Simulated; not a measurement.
# Collinear magnetic orders of CrPdO2, part 2 of 2

Wanted: the moments of CrPdO2 and the energy of each order that was tried.

Plane-wave spin-polarised DFT; first run at PBEsol with U = 3.5 eV on Cr d; each input names its own settings.

So far, largest site moment (μB): step 2 (start 1: ferro +) 2.45; step 3 (start 2: antiferro q=(0,1/2,1/2) +−) 2.41; step 4 (order 3, typed as antiferro q=(1/2,1/2,1/2) +−) 2.44.

### Step 5. Start 4: antiferro q=(0,0,1/2) +−

Level of this step: PBEsol with U = 3.5 eV on Cr d; plane-wave spin-polarised DFT, collinear, PAW, self-consistent single point; PAW set soft_1.

The density is converged from the given moments; the state reached depends on that start.

To compare like with like, the orbital state of the lowest run so far is carried over.

This order needs a doubled cell of 8 atoms.

This run holds the same structure in another cell (a 12.510 → 6.255 Å, b 12.158 → 6.255 Å, c 12.158 → 12.510 Å, α 13.9 → 27.2°, β 13.6 → 27.2°, γ 13.6 → 27.2°).

input.yaml

```yaml
crystal:
  lattice:
    - [1.4720562901, 0.8498920953, 6.0193976397]
    - [-1.4720562901, 0.8498920953, 6.0193976397]
    - [0.0, -3.3995683814, 12.0387952794]
  atoms:
    - { symbol: Cr, position: [0.5, 0.5, 0.25], spin: 3.0 }
    - { symbol: Cr, position: [0.5, 0.5, 0.75], spin: -3.0 }
    - { symbol: Pd, position: [0.0, 0.0, 0.0] }
    - { symbol: Pd, position: [0.0, 0.0, 0.5] }
    - { symbol: O, position: [0.88867409, 0.88867409, 0.444337045] }
    - { symbol: O, position: [0.88867409, 0.88867409, 0.944337045] }
    - { symbol: O, position: [0.11132591, 0.11132591, 0.055662955] }
    - { symbol: O, position: [0.11132591, 0.11132591, 0.555662955] }
magnetization:
  spin_polarized: true
kpoints:
  mp_grid: { grid: [10, 10, 5] }
hamiltonian:
  xc: pbesol
  hubbard:
    occupation_matrices:
      a0_more:
        matrix:
          - [0.9806, 0.0, 0.0, 0.0, 0.0]
          - [0.0, 0.582, 0.0, 0.0, -0.2942]
          - [0.0, 0.0, 0.582, -0.2942, 0.0]
          - [0.0, 0.0, -0.2942, 0.7626, 0.0]
          - [0.0, -0.2942, 0.0, 0.0, 0.7626]
      a0_less:
        matrix:
          - [0.0799, 0.0, 0.0, 0.0, 0.0]
          - [0.0, 0.1858, 0.0, 0.0, 0.0763]
          - [0.0, 0.0, 0.1858, 0.0763, 0.0]
          - [0.0, 0.0, 0.0763, 0.1504, 0.0]
          - [0.0, 0.0763, 0.0, 0.0, 0.1504]
    sites:
      - { site: 0, l: d, u_eff: 3.5, starting_ns: [{ spin: up, occupation_matrix: a0_more }, { spin: down, occupation_matrix: a0_less }] }
      - { site: 1, l: d, u_eff: 3.5, starting_ns: [{ spin: up, occupation_matrix: a0_less }, { spin: down, occupation_matrix: a0_more }] }
    projectors: ortho-atomic
  pseudopotentials: { kind: paw, paw: { folder: soft_1 }, xc_functional: pbe }
scf:
  occupations: { method: fermi_dirac, width: 0.05 }
  lower_state_search: "off"
checkpoint:
  write: ground.run
  compress: false
  write_wavefunctions: false
  write_every: 100000
```

Started as:

```sh
$ dft run input.yaml --threads 4 --pin off --max-ram 8192MiB --backend cpu --events-out ev --progress --plain --runs-dir out
```

Numbers of over 12 decimals in the logs are rounded to 6 here.

The log of the run:

```text
[...]
Crystal: 8 atoms, lattice volume = 90.370 Å³
Basis set: ecut = 420 eV, 1759 PW (Γ), FFT grids on a1−a2, a2, −a1−a2+a3
Bands: 57, of which v1, the nominal top of the filled ones, is band 44 counted from 1 (43 counted from 0)
Symmetry: 4 space group operations
[...]
k-points: 141 of 500
[...]
Starting moments: Σ|m| = 6 μB on 2 of 8 sites
[...]
Free energy (F): -22751.618815 eV
[...]
Internal energy: -22751.594753 eV  (E = F + TS)
E sigma→0 (E₀):  -22751.606784 eV
Entropy (-TS):   -0.024062 eV (-3.008 meV/atom)
Fermi energy:    13.374756 eV
[...]
--- Specified on-site occupations, and those of the state reported ---
  electrons in the specified blocks: 8.8442 specified, 8.8389 found
[...]
Occupation matrices written to <dir>
[key lines of the parts left out:]
SCF converged after 14 iterations
Magnetization: 0.0000 μB (44.0000 up, 44.0000 down)
```

The job ended after 9.4 s (4 threads of Intel Xeon Platinum 8488C (Sapphire Rapids), shared host; peak memory 1.3 GiB; 36 s of CPU time).

The run ends antiferromagnetic, with moments up to 2.41 μB, 0.539 meV an atom above the first run in free energy.

### Step 6. Energies of the orders

Lowest of the starts tried; no proof of the ground state. Ranking, by row:

```csv
typed order,final state,order kept,energy over the lowest (meV an atom),energy (meV a magnetic atom),largest moment (μB),net moment (μB a cell),atoms
ferro +,ferromagnetic,yes,0,0,2.445,2.864,4
"antiferro q=(0,0,1/2) +-",antiferromagnetic,yes,0.539,2.157,2.409,0,8
"antiferro q=(1/2,1/2,1/2) +-",antiferromagnetic,yes,0.589,2.357,2.441,0,8
"antiferro q=(0,1/2,1/2) +-",antiferromagnetic,yes,1.06,4.239,2.412,0,8
```

### Step 7. Against a Heisenberg model

Couplings from a run on the lowest state (constrained moments), the nearest shells, then any above a tenth of the largest J:

```csv
pair,distance (Å),mean J (meV),range within the shell (meV)
Cr–Cr,2.94,0.124,0
Cr–Cr,5.10,0.0556,0
Cr–Cr,5.89,-0.0513,0
Cr–Cr,6.25,0.145,0
Cr–Cr,6.91,-0.156,0
Cr–Cr,7.51,0.0316,0
Cr–Cr,7.79,0.0305,0
Cr–Cr,8.59,-0.0288,0
Cr–Cr,9.55,0.0167,0
Cr–Cr,10.62,0.0302,0
```

With E = −Σ J e·e over ordered pairs, summed pair by pair out to 11.78 Å, the orders cost (meV a magnetic atom):

```csv
typed order,self-consistent,from the couplings
ferro +,0.0,0.0
"antiferro q=(0,0,1/2) +-",2.2,1.4
"antiferro q=(1/2,1/2,1/2) +-",2.4,0.5
"antiferro q=(0,1/2,1/2) +-",4.2,3.8
```

### Step 8. Outcome

```json
{
  "lowest state found": "ferromagnetic (typed ferro +)",
  "largest site moment in that state": "2.45 μB",
  "net moment a cell in that state": "2.86 μB",
  "next state": "antiferromagnetic, 2.16 meV a magnetic atom higher"
}
```

Of the runs that finished, the ferromagnetic state from the start «ferro +» lies lowest, with moments up to 2.45 μB, 2.2 meV a magnetic atom below the next, an antiferromagnetic state. The moments on Cr change by no more than 2 % between the orders, so they keep their size. The couplings rank the orders otherwise than the self-consistent runs; why was not tested. These are free energies at a smearing of 0.05 eV; extrapolated to zero width the step to the next state is 3.67 meV a magnetic atom.

Caveats: Only free energies at a smearing of 0.05 eV are compared; with states at the Fermi level the differences shift at zero width. Only 4 distinct end states were reached, which is no proof of the ground state: further patterns and wavevectors are not in the ranking. Computed site moments are spin alone, inside a sphere; measured ones hold the orbital part as well. The cell is a computed entry of a database, at its computed volume; whether it is the phase that this substance takes at low temperature was not checked, so the results belong to this structure alone. This state has no gap, for one spin at least. Whether the real crystal is a metal was not checked: correlation or a distortion that this level or cell lacks can open a gap in such compounds, and a U can create order in a metal.

Calculation against experiment:

| quantity | measured | PBEsol with U = 3.5 eV on Cr d |
| --- | --- | --- |
| moment (Cr) (μB) | 2.2 | 2.45 (+11.1 %) |

Measured values from arxiv:1403.2804 (2014).

**Verdict.** The moment is off by +11.1 %. No cell relaxation is part of this session.

[Logs and program files are shortened in this print: banners, set-up blocks, solver, clock and traceback lines can be left out without a mark of their own.]

[Logs are printed without paths, hosts, clocks, repeated set-up lines and the standing remarks that a program may print on its own settings, such as how far it seeks lower states.]

[Hosts, paths, dates, database ids (printed as entryN), source tags and the programs' standing remarks are cut or masked in the printed files.]

[Where a cell is said to come from a database of computed structures, the database is the Materials Project.]
